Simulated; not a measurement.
# W_Ga in GaN (F-43m), charge −1

One charge state (−1) of a substitutional impurity in GaN (F-43m), run in a cell of 54 host atoms with 1 Ga taken out and 1 W put in.

Calculated with an electronic-structure code; plane-wave PAW DFT, r2SCAN; relaxation and single points of a defect supercell at fixed charge in a uniform background.

### Step 1. The structure

The cell holds 54 atoms: 26 Ga, 27 N and 1 W. Cell: a = 9.542 Å, b = 9.542 Å, c = 9.542 Å, α = 60.0°, β = 60.0°, γ = 60.0°. It derives from GaN (space group F-43m). Nearest the centre at fractional (0.333, 0.667, 0.667): W35 at 0.00 Å, N30 at 1.95 Å, N18 at 1.95 Å, N34 at 1.95 Å, N36 at 1.95 Å, Ga33 at 3.18 Å, Ga17 at 3.18 Å, Ga29 at 3.18 Å. The cell carries charge −1.

As a file:

```xyz
54
Lattice="0.0000 6.7473 6.7473 6.7473 0.0000 6.7473 6.7473 6.7473 0.0000" Properties=species:S:1:pos:R:3 pbc="T T T"
Ga    0.0000    0.0000    0.0000
N     1.1245    1.1245    1.1245
Ga    2.2491    2.2491    0.0000
N     3.3736    3.3736    1.1245
Ga    4.4982    4.4982    0.0000
N     5.6227    5.6227    1.1245
Ga    2.2491    0.0000    2.2491
N     3.3736    1.1245    3.3736
Ga    4.4982    2.2491    2.2491
N     5.6227    3.3736    3.3736
Ga    6.7473    4.4982    2.2491
N     7.8718    5.6227    3.3736
Ga    4.4982    0.0000    4.4982
N     5.6227    1.1245    5.6227
Ga    6.7473    2.2491    4.4982
N     7.8718    3.3736    5.6227
Ga    8.9964    4.4982    4.4982
N    10.1209    5.6227    5.6227
Ga    0.0000    2.2491    2.2491
N     1.1245    3.3736    3.3736
Ga    2.2491    4.4982    2.2491
N     3.3736    5.6227    3.3736
Ga    4.4982    6.7473    2.2491
N     5.6227    7.8718    3.3736
Ga    2.2491    2.2491    4.4982
N     3.3736    3.3736    5.6227
Ga    4.4982    4.4982    4.4982
N     5.6227    5.6227    5.6227
Ga    6.7473    6.7473    4.4982
N     7.8718    7.8718    5.6227
Ga    4.4982    2.2491    6.7473
N     5.6227    3.3736    7.8718
Ga    6.7473    4.4982    6.7473
N     7.8718    5.6227    7.8718
W     8.9964    6.7473    6.7473
N    10.1209    7.8718    7.8718
Ga    0.0000    4.4982    4.4982
N     1.1245    5.6227    5.6227
Ga    2.2491    6.7473    4.4982
N     3.3736    7.8718    5.6227
Ga    4.4982    8.9964    4.4982
N     5.6227   10.1209    5.6227
Ga    2.2491    4.4982    6.7473
N     3.3736    5.6227    7.8718
Ga    4.4982    6.7473    6.7473
N     5.6227    7.8718    7.8718
Ga    6.7473    8.9964    6.7473
N     7.8718   10.1209    7.8718
Ga    4.4982    4.4982    8.9964
N     5.6227    5.6227   10.1209
Ga    6.7473    6.7473    8.9964
N     7.8718    7.8718   10.1209
Ga    8.9964    8.9964    8.9964
N    10.1209   10.1209   10.1209
```

The host's dielectric constants go in as inputs: 6.00 for the electrons alone, 10.56 with the ions, computed on the host (DFPT, PBEsol, on the r2SCAN cell), and a cell off the functional's own equilibrium shifts the ionic part.

The cell's shortest repeat is 9.5 Å.

Spin is on, and the cell's moment is fixed at 2 μB.

### Step 2. Geometry, r2SCAN

Each atom starts 0.05 Å or so off its site in a random direction: a symmetric start keeps its symmetry, and would miss off-centre moves and Jahn–Teller distortions. Forces are taken on a 2×2×2 shifted mesh. The cell holds 1 electron more than the neutral one, with a uniform background that keeps it neutral on the whole. The moment is locked at 2 μB to get this spin state; other moments, where tried, are runs of their own.

The input, qm1_M2.relax/input.yaml:

```yaml
crystal:
  lattice:
    - [0.0, 6.74729083, 6.74729083]
    - [6.74729083, 0.0, 6.74729083]
    - [6.74729083, 6.74729083, 0.0]
  atoms:
    - { symbol: Ga, position: [0.0, 0.0, 0.0] }
    - { symbol: "N", position: [0.08333333, 0.08333333, 0.08333333] }
    - { symbol: Ga, position: [0.0, 0.0, 0.33333333] }
    - { symbol: "N", position: [0.08333333, 0.08333333, 0.41666667] }
    - { symbol: Ga, position: [0.0, 0.0, 0.66666667] }
    - { symbol: "N", position: [0.08333333, 0.08333333, 0.75] }
    - { symbol: Ga, position: [0.0, 0.33333333, 0.0] }
    - { symbol: "N", position: [0.08333333, 0.41666667, 0.08333333] }
    - { symbol: Ga, position: [0.0, 0.33333333, 0.33333333] }
    - { symbol: "N", position: [0.08333333, 0.41666667, 0.41666667] }
    - { symbol: Ga, position: [0.0, 0.33333333, 0.66666667] }
    - { symbol: "N", position: [0.08333333, 0.41666667, 0.75] }
    - { symbol: Ga, position: [0.0, 0.66666667, 0.0] }
    - { symbol: "N", position: [0.08333333, 0.75, 0.08333333] }
    - { symbol: Ga, position: [0.0, 0.66666667, 0.33333333] }
    - { symbol: "N", position: [0.08333333, 0.75, 0.41666667] }
    - { symbol: Ga, position: [0.0, 0.66666667, 0.66666667] }
    - { symbol: "N", position: [0.08333333, 0.75, 0.75] }
    - { symbol: Ga, position: [0.33333333, 0.0, 0.0] }
    - { symbol: "N", position: [0.41666667, 0.08333333, 0.08333333] }
    - { symbol: Ga, position: [0.33333333, 0.0, 0.33333333] }
    - { symbol: "N", position: [0.41666667, 0.08333333, 0.41666667] }
    - { symbol: Ga, position: [0.33333333, 0.0, 0.66666667] }
    - { symbol: "N", position: [0.41666667, 0.08333333, 0.75] }
    - { symbol: Ga, position: [0.33333333, 0.33333333, 0.0] }
    - { symbol: "N", position: [0.41666667, 0.41666667, 0.08333333] }
    - { symbol: Ga, position: [0.33333333, 0.33333333, 0.33333333] }
    - { symbol: "N", position: [0.41666667, 0.41666667, 0.41666667] }
    - { symbol: Ga, position: [0.33333333, 0.33333333, 0.66666667] }
    - { symbol: "N", position: [0.41666667, 0.41666667, 0.75] }
    - { symbol: Ga, position: [0.33333333, 0.66666667, 0.0] }
    - { symbol: "N", position: [0.41666667, 0.75, 0.08333333] }
    - { symbol: Ga, position: [0.33333333, 0.66666667, 0.33333333] }
    - { symbol: "N", position: [0.41666667, 0.75, 0.41666667] }
    - { symbol: W, position: [0.33333333, 0.66666667, 0.66666667], spin: 2.0 }
    - { symbol: "N", position: [0.41666667, 0.75, 0.75] }
    - { symbol: Ga, position: [0.66666667, 0.0, 0.0] }
    - { symbol: "N", position: [0.75, 0.08333333, 0.08333333] }
    - { symbol: Ga, position: [0.66666667, 0.0, 0.33333333] }
    - { symbol: "N", position: [0.75, 0.08333333, 0.41666667] }
    - { symbol: Ga, position: [0.66666667, 0.0, 0.66666667] }
    - { symbol: "N", position: [0.75, 0.08333333, 0.75] }
    - { symbol: Ga, position: [0.66666667, 0.33333333, 0.0] }
    - { symbol: "N", position: [0.75, 0.41666667, 0.08333333] }
    - { symbol: Ga, position: [0.66666667, 0.33333333, 0.33333333] }
    - { symbol: "N", position: [0.75, 0.41666667, 0.41666667] }
    - { symbol: Ga, position: [0.66666667, 0.33333333, 0.66666667] }
    - { symbol: "N", position: [0.75, 0.41666667, 0.75] }
    - { symbol: Ga, position: [0.66666667, 0.66666667, 0.0] }
    - { symbol: "N", position: [0.75, 0.75, 0.08333333] }
    - { symbol: Ga, position: [0.66666667, 0.66666667, 0.33333333] }
    - { symbol: "N", position: [0.75, 0.75, 0.41666667] }
    - { symbol: Ga, position: [0.66666667, 0.66666667, 0.66666667] }
    - { symbol: "N", position: [0.75, 0.75, 0.75] }
  host:
    repeats: [3, 3, 3]
    atoms:
      - { symbol: Ga, position: [0.0, 0.0, 0.0] }
      - { symbol: "N", position: [0.25, 0.25, 0.25] }
total_charge: -1
basis:
  ecutwfc: 500
  xc_grid: 2
hamiltonian:
  xc: r2scan
  pseudopotentials: { kind: paw, paw: { folder: soft_1 } }
kpoints:
  mp_grid: { grid: [2, 2, 2], shift: [0.5, 0.5, 0.5] }
magnetization:
  spin_polarized: true
  initial_magnetization: 2
  spin_locking: { lock_magnetization: hard }
scf:
  occupations: { method: fixed }
  max_iter: 100
output:
  forces: true
  charged_corrections:
    epsilon: 6.0
    static_epsilon: 10.56
    defect_position: [0.333333, 0.666667, 0.666667]
relax:
  f_tol: 0.02
  max_steps: 80
  random_displacement: { amplitude: 0.05, seed: 3650 }
checkpoint:
  write: "../qm1_M2.relax.run"
  compress: false
  write_wavefunctions: true
  write_every: 100000
```

The run is started by

```bash
$ dft run input.yaml --threads 4 --pin off --max-ram 15073MiB --backend cpu --events-out ev --progress --plain --runs-dir out
```

Numbers of over 12 decimals in the logs are rounded to 6 here.

Log:

```text
[... repeated set-up lines and file paths are left out, and long positions are rounded to six places ...]
Warning: This run holds its total moment fixed (magnetization.spin_locking.lock_magnetization: hard) and mixes its density by anderson or broyden (scf.mixing.algorithm, typed or taken by auto). [...]
Engine: dft, aarch64-unknown-linux-gnu
Pseudopotentials: kind: paw
Pseudopotential: Ga, paw, valence charge 13, recommended cutoff 500 eV (meta_gga), soft_1/Ga.paw
Pseudopotential: N, paw, valence charge 5, recommended cutoff 500 eV (meta_gga), soft_1/N.paw
Pseudopotential: W, paw, valence charge 14, recommended cutoff 500 eV (meta_gga), soft_1/W.paw
Functional definition: r2SCAN
  parameter k0 = 0.174
  parameter k1 = 0.065
  parameter a1 = 4.9479
  exchange = r2scan_x(k0 = k0, k1 = k1, a1 = a1)
  correlation = r2scan_c
Crystal: 54 atoms, lattice volume = 614.353 Å³
Basis set: ecut = 500 eV, 15593 PW (Γ), exchange–correlation on 144×144×144 points (8 copies of the dense FFT grid, shifted against one another)
Bands: 299, of which v1, the nominal top of the filled ones, is band 244 counted from 1 (243 counted from 0)
Symmetry: 1 space group operations
k-points: 4 of 8 (time reversal used)
Non-local potential: Ga, projectors of the file, l = 0: 2, l = 1: 2, l = 2: 3, l = 3: 1
Non-local potential: N, projectors of the file, l = 0: 2, l = 1: 2, l = 2: 1
Non-local potential: W, projectors of the file, l = 0: 3, l = 1: 2, l = 2: 2, l = 3: 1
PAW form: soft (Blöchl's): semilocal exchange-correlation on the pseudo side does not see the compensation charge
PAW frozen core: Ga, regenerated for the run's functional (the file was generated under x = pbe(κ = 0.804, μ = 0.219515), c = pbe(β = 0.066725))
PAW frozen core: N, regenerated for the run's functional (the file was generated under x = pbe(κ = 0.804, μ = 0.219515), c = pbe(β = 0.066725))
PAW frozen core: W, regenerated for the run's functional (the file was generated under x = pbe(κ = 0.804, μ = 0.219515), c = pbe(β = 0.066725))
PAW one-centre angular grid: Ga, 590 points (default); XC on 160 Gauss nodes
PAW one-centre angular grid: N, 302 points (default); XC on 160 Gauss nodes
PAW one-centre angular grid: W, 590 points (default); XC on 160 Gauss nodes
Initial density: superposition of atomic densities (chi_scale 0.1, normalization cell, long waves kept (reshape's long-wave potential 0.29 eV rms))
Starting moments: Σ|m| = 2 μB on 1 of 54 sites
Initial wavefunctions: pseudopotential atomic-orbital guess
Functional: x = r2scan, c = r2scan; τ floored in thin density (d = 2e-4 eV/Å³)
SCF iter   1: F=—  HF=-119366.134249 eV  |F-HF|=—  |Δ(HF+E_count)|=         —  Δρ=6.43e-2 (↑6.43e-2 ↓5.67e-2)  dr2=1.04e2  dr2_τ=2.42e0  dr2_m=1.28e0  M=2.000 μB ∫|m|=2.118 μB  β_m=1.20  ethr=3.10e-3  ⟨swp⟩=4.2  Hψ=6395  notcnv=0  defer=406
preconditioner: auto → Resta (q_TF=auto, 2.626 Å⁻¹)  ε∞=4.5  [insulator: Δε(μ)=0.045 eV  Ē_g=17.556 eV  n_scr=168 (ndim 8)  ℏωp=32.8 eV  f_vac=0.000  ε∞_Penn≈4.5]
spin=Collinear: Resta preconditioning applied to the charge; magnetization (m = ρ↑ − ρ↓) channel mixes plain (no charge-response kernel on spin).
SCF iter   2: F=—  HF=-119351.387689 eV  |F-HF|=—  |Δ(HF+E_count)|=    1.47e1  Δρ=3.64e-2 (↑3.64e-2 ↓3.49e-2)  dr2=2.18e1  dr2_τ=4.85e-1  dr2_m=3.10e-1  M=2.000 μB ∫|m|=2.114 μB  β_m=1.20  ethr=3.10e-3  ⟨swp⟩=3.0  Hψ=4621  notcnv=0  defer=421  κ⁻¹=1.0e0(r=1)
SCF iter   3: F=—  HF=-119350.987930 eV  |F-HF|=—  |Δ(HF+E_count)|=   4.00e-1  Δρ=2.31e-2 (↑2.31e-2 ↓2.24e-2)  dr2=8.34e0  dr2_τ=6.21e-2  dr2_m=4.02e-2  M=2.000 μB ∫|m|=2.286 μB  β_m=1.20  ethr=3.10e-3  ⟨swp⟩=2.5  Hψ=3690  notcnv=0  defer=404  κ⁻¹=8.4e-2(r=2)
SCF iter   4: F=—  HF=-119350.860321 eV  |F-HF|=—  |Δ(HF+E_count)|=   1.28e-1  Δρ=1.26e-2 (↑1.10e-2 ↓1.26e-2)  dr2=1.62e0  dr2_τ=2.76e-2  dr2_m=8.68e-2  M=2.000 μB ∫|m|=2.456 μB  β_m=1.20  ethr=1.71e-3  ⟨swp⟩=2.1  Hψ=4535  notcnv=0  defer=410  κ⁻¹=9.4e-3(r=3)
SCF iter   5: F=—  HF=-119350.995948 eV  |F-HF|=—  |Δ(HF+E_count)|=   1.36e-1  Δρ=6.10e-3 (↑6.10e-3 ↓6.04e-3)  dr2=5.11e-1  dr2_τ=5.27e-3  dr2_m=9.51e-3  M=2.000 μB ∫|m|=2.240 μB  β_m=1.20  ethr=3.32e-4  ⟨swp⟩=2.6  Hψ=4295  notcnv=0  defer=420  κ⁻¹=7.4e-3(r=4)
SCF iter   6: F=—  HF=-119350.987448 eV  |F-HF|=—  |Δ(HF+E_count)|=   8.50e-3  Δρ=2.17e-3 (↑2.02e-3 ↓2.17e-3)  dr2=5.52e-2  dr2_τ=1.86e-3  dr2_m=7.00e-3  M=2.000 μB ∫|m|=2.219 μB  β_m=1.20  ethr=1.05e-4  ⟨swp⟩=2.0  Hψ=2111  notcnv=0  defer=424  κ⁻¹=5.9e-4(r=5)
SCF iter   7: F=—  HF=-119351.019268 eV  |F-HF|=—  |Δ(HF+E_count)|=   3.18e-2  Δρ=1.34e-3 (↑1.29e-3 ↓1.34e-3)  dr2=1.93e-2  dr2_τ=1.49e-4  dr2_m=1.03e-4  M=2.000 μB ∫|m|=2.255 μB  β_m=1.20  ethr=1.13e-5  ⟨swp⟩=3.0  Hψ=3984  notcnv=0  defer=424  κ⁻¹=7.6e-5(r=6)
SCF iter   8: F=—  HF=-119351.032331 eV  |F-HF|=—  |Δ(HF+E_count)|=   1.31e-2  Δρ=7.67e-4 (↑7.67e-4 ↓7.58e-4)  dr2=5.83e-3  dr2_τ=7.74e-5  dr2_m=2.93e-4  M=2.000 μB ∫|m|=2.274 μB  β_m=1.20  ethr=3.96e-6  ⟨swp⟩=2.0  Hψ=4273  notcnv=0  defer=424  κ⁻¹=2.5e-5(r=7)
SCF iter   9: F=—  HF=-119351.035818 eV  |F-HF|=—  |Δ(HF+E_count)|=   3.49e-3  Δρ=1.85e-4 (↑1.85e-4 ↓1.77e-4)  dr2=7.79e-4  dr2_τ=5.59e-6  dr2_m=9.95e-6  M=2.000 μB ∫|m|=2.267 μB  β_m=1.20  ethr=1.19e-6  ⟨swp⟩=2.0  Hψ=4164  notcnv=0  defer=424  κ⁻¹=5.5e-6(r=8)
[...]
relax step   9: F+E_penalty+E_count = -119352.67810871 eV  Δ(F+E_penalty+E_count) = -5.084e-4 eV  max|allowed force component| = 1.803e-2 eV/Å  Δτ_max = 0.0052 Å  (9 SCF iters, accepted)
[...]
relax step  10: F+E_penalty+E_count = -119352.67816247 eV  Δ(F+E_penalty+E_count) = -5.376e-5 eV  max|allowed force component| = 6.116e-3 eV/Å  Δτ_max = 0.0018 Å  (7 SCF iters, accepted)
NSCF: frozen V_eff on 4 k-points
the band table was solved once a step of the walk had ended and its energy, with any forces and stress, was formed, with the checks that follow a solve (9410 applications of the Hamiltonian). They found nothing against the state; [...]
iter 1 solved again at ethr=3.33e-12 eV; its pass at ethr=3.10e-3 eV (dr2=1.62e-8 eV) is discarded
SCF iter   1: F=—  HF=-119352.678162 eV  |F-HF|=—  |Δ(HF+E_count)|=         —  Δρ=9.93e-7 (↑9.93e-7 ↓9.28e-7)  dr2=1.62e-8  dr2_τ=1.60e-10  dr2_m=9.90e-10  M=2.000 μB ∫|m|=2.713 μB  β_m=1.20  ethr=3.33e-12  ⟨swp⟩=2.0  Hψ=8592  notcnv=0
SCF iter   2: F=-119352.678162 eV  HF=-119352.678162 eV  |F-HF|=5.57e-9  |Δ(HF+E_count)|=   8.73e-9  Δρ=7.10e-7 (↑7.10e-7 ↓6.26e-7)  dr2=1.04e-8  dr2_τ=6.18e-11  dr2_m=2.35e-10  M=2.000 μB ∫|m|=2.713 μB  ethr=3.32e-12  ⟨swp⟩=3.0  Hψ=6316  notcnv=0
SCF 11 converged in 2 iterations: F = -119352.678162 eV  dr2 = 1.04e-8
NSCF: frozen V_eff on 4 k-points
the band table was solved once a step of the walk had ended and its energy, with any forces and stress, was formed, with the checks that follow a solve (7136 applications of the Hamiltonian). They found nothing against the state; [...]
SCF converged after 2 iterations
Stability not checked: this state was not tested for a lower state beside it, because the mixer in use, unlike msr1, does not test its closes by its own steps (another_mixer; see scf.mixing.algorithm and scf.lower_state_search)
Magnetization: 2.0000 μB (245.0000 up, 243.0000 down)
Absolute magnetization: 2.7219 μB (∫|ρ↑−ρ↓|, with the PAW one-centre terms)
Spin contamination: 0.3194 ħ² per cell (⟨S²⟩ above its minimum at these occupations)
Per-site moments (μB) at R_I (Å): [(-0.000856895, 0.796069), (-0.00161362, 0.801583), (1.8075745806248297e-5, 0.802402), [... 51 left out ...]
Free energy (F): -119352.678162 eV
Harris-Foulkes:  -119352.678162 eV  (|F-HF|=5.57e-9)
Internal energy: -119352.678162 eV  (E = F + TS)
E sigma→0 (E₀):  -119352.678162 eV
Fermi energy:    12.603465 (↑ 12.382615, ↓ 12.603465) eV
--- Per-component energies (eV) ---
  E_band       = -501.335842
  E_kinetic    = 6830.768418
  E_local      = -37572.488149  (includes V_loc(G=0)·N_el)
  E_nonlocal   = -1365.159305
  E_hartree    = 23664.308758
  E_xc         = -3334.387614
  E_vxc        = -3995.587357  (∫ρ·V_xc dr)
  E_paw        = -64415.056351  (= ΣΔE_a)
  E_vpaw       = -11945.467974  (= ΣTr[D̂ρ^β])
  E_aug_tail   = 0.000529  (compensation charges beyond the density's cutoff)
  E_vtau       = 217.980601  (kinetic-family band-sum trace: ∫τ·v_τ [+ j·A + Jᵃ·Aᵃ] dr)
  E_ewald      = -43142.298347
  E_core_change = -18.366102  (= ΣΔE_core)
  E_smearing   = -0.000000  (= −TS)
  E_closure    = 0.000000  (closes the sum)
  E_deformation_potential = -18.380687  (in the stress; not in F)
  Σ components = -119352.678162   (vs F -119352.678162, Δ=0.00e0)
--- Forces (eV/Å), atoms counted from 1 ---
  atom   1  Ga    -0.00128917     0.00028789    -0.00021166
  atom   2  N     -0.00108899     0.00067990     0.00060908
  [... 14 atoms left out ...]
  atom  17  Ga     0.00113457     0.00015171     0.00113620
  atom  18  N     -0.00018120     0.00342556     0.00196791
  [... 6 atoms left out ...]
  atom  25  Ga    -0.00095410     0.00121311     0.00087879
  [... 3 atoms left out ...]
  atom  29  Ga     0.00061182     0.00148612     0.00115919
  atom  30  N      0.00122288    -0.00024716     0.00078682
  [... 2 atoms left out ...]
  atom  33  Ga     0.00111750     0.00120758     0.00173342
  atom  34  N      0.00211907     0.00224457    -0.00096806
  atom  35  W      0.00269268    -0.00265396    -0.00175406
  atom  36  N     -0.00261102    -0.00604391     0.00143515
  [... 10 atoms left out ...]
  atom  47  Ga    -0.00013241     0.00101423    -0.00139013
  [... 7 atoms left out ...]
  max |Σ_I F_I| component: 6.42e-3 eV/Å
--- Charged-cell corrections in eV (Makov–Payne, q = -1.000 e, ε = 10.560) ---
  F (periodic)     = -119352.678162  (uncorrected; the corrections below are reported, never added to it)
  E_corr1          = +0.231646  (monopole, q²α_M/2εL)
  F Makov-Payne    = -119352.446517  (F + E_corr1; no measured alignment; for a localised charge, not one spread in a band: unchecked)
  no potential alignment in this run, which stands beside a crystal: run the host's input off dft write-host-input, and read the two finished runs by dft place-levels (neither reads a slab, a wire or a sheet, whose cell leaves a vacuum)
--- Band table (eV; the first three rows and the last of 8) ---
  k-point 0 ↑: bands = ["-64.3844", "-28.4332", "-28.3429", "-27.9897", [... 291 left out ...] "19.1164", "19.1248", "19.2284", "19.4444"]
  k-point 1 ↑: bands = ["-64.3844", "-28.4332", "-28.3429", "-27.9897", [... 291 left out ...] "18.9878", "19.0160", "19.1800", "19.4660"]
  [... further k-points left out ...]
--- Relaxed structure (10 steps of the walk, 10 accepted, 0 SCFs on fresh bases) ---
  F+E_penalty+E_count = -119352.67816247 eV   max|allowed force component| = 6.116e-3 eV/Å
  atoms:
    - { symbol: Ga, position: [-0.001121, 0.000169, 0.000433] }
    - { symbol: N, position: [0.083426, 0.083248, 0.082218] }
    [... 14 atoms left out ...]
    - { symbol: Ga, position: [0.002162, 0.666718, 0.664709] }
    - { symbol: N, position: [0.079547, 0.752279, 0.746185] }
    [... 6 atoms left out ...]
    - { symbol: Ga, position: [0.331981, 0.339463, -0.005165] }
    [... 3 atoms left out ...]
    - { symbol: Ga, position: [0.333814, 0.335066, 0.664721] }
    - { symbol: N, position: [0.419381, 0.412427, 0.746223] }
    [... 2 atoms left out ...]
    - { symbol: Ga, position: [0.332667, 0.665582, 0.332341] }
    - { symbol: N, position: [0.413617, 0.746552, 0.415071] }
    - { symbol: W, position: [0.347151, 0.679954, 0.690279] }
    - { symbol: N, position: [0.432716, 0.765598, 0.760377] }
    [... 10 atoms left out ...]
    - { symbol: Ga, position: [0.666670, 0.333669, 0.663951] }
    [... 7 atoms left out ...]
```

Run time: 25 min. Hardware: 4 threads of Arm Neoverse V2, shared host; peak memory 6.2 GiB.

Step by step:

| step | energy less that of the first step (eV) | largest force component (eV/Å) |
| --- | --- | --- |
| 1 | 0.0000 | 1.8269 |
| 2 | -1.1135 | 0.8921 |
| 3 | -1.4592 | 0.5322 |
| 4 | -1.5369 | 0.6839 |
| 5 | -1.6008 | 0.4383 |
| 6 | -1.6285 | 0.3053 |
| 7 | -1.6394 | 0.0670 |
| 8 | -1.6416 | 0.0332 |
| 9 | -1.6421 | 0.0180 |
| 10 | -1.6422 | 0.0061 |

The atoms that moved most (Å, from the sites as typed, ahead of the random displacement, the mean shift of all atoms taken out):

| atom | dx | dy | dz | length |
| --- | --- | --- | --- | --- |
| W35 | 0.251 | 0.251 | 0.179 | 0.398 |
| N36 | 0.177 | 0.177 | 0.210 | 0.327 |
| Ga31 | 0.008 | 0.008 | -0.100 | 0.100 |
| Ga23 | 0.048 | -0.051 | 0.056 | 0.090 |
| Ga53 | -0.051 | 0.048 | 0.056 | 0.090 |
| N34 | -0.032 | -0.033 | -0.048 | 0.066 |
| N14 | 0.047 | -0.016 | -0.029 | 0.057 |
| N26 | -0.016 | 0.046 | -0.029 | 0.057 |

The largest force component ends at 0.0061 eV/Å, within the tolerance of 0.02 eV/Å. The energy fell by 1.64 eV, counted from the randomly displaced start.

Neighbours of W35 at the end:

| atom | distance (Å) |
| --- | --- |
| N36 | 1.882 |
| N30 | 2.127 |
| N18 | 2.127 |
| N34 | 2.184 |
| Ga31 | 2.851 |
| Ga53 | 2.966 |
| Ga23 | 2.967 |
| Ga25 | 3.103 |
| Ga13 | 3.104 |

[end of part 1 of 2]

[Logs are printed without paths, hosts, clocks, repeated set-up lines and the standing remarks that a program may print on its own settings, such as how far it seeks lower states.]

[Hosts, paths, dates, database ids (printed as entryN), source tags and the programs' standing remarks are cut or masked in the printed files.]

[A defect's name tells the site on which it was built; relaxed atoms can leave that site.]

[For some hosts the program warned that the k-mesh of the response run may be too coarse for force constants and the static dielectric constant; such warnings are not shown here.]
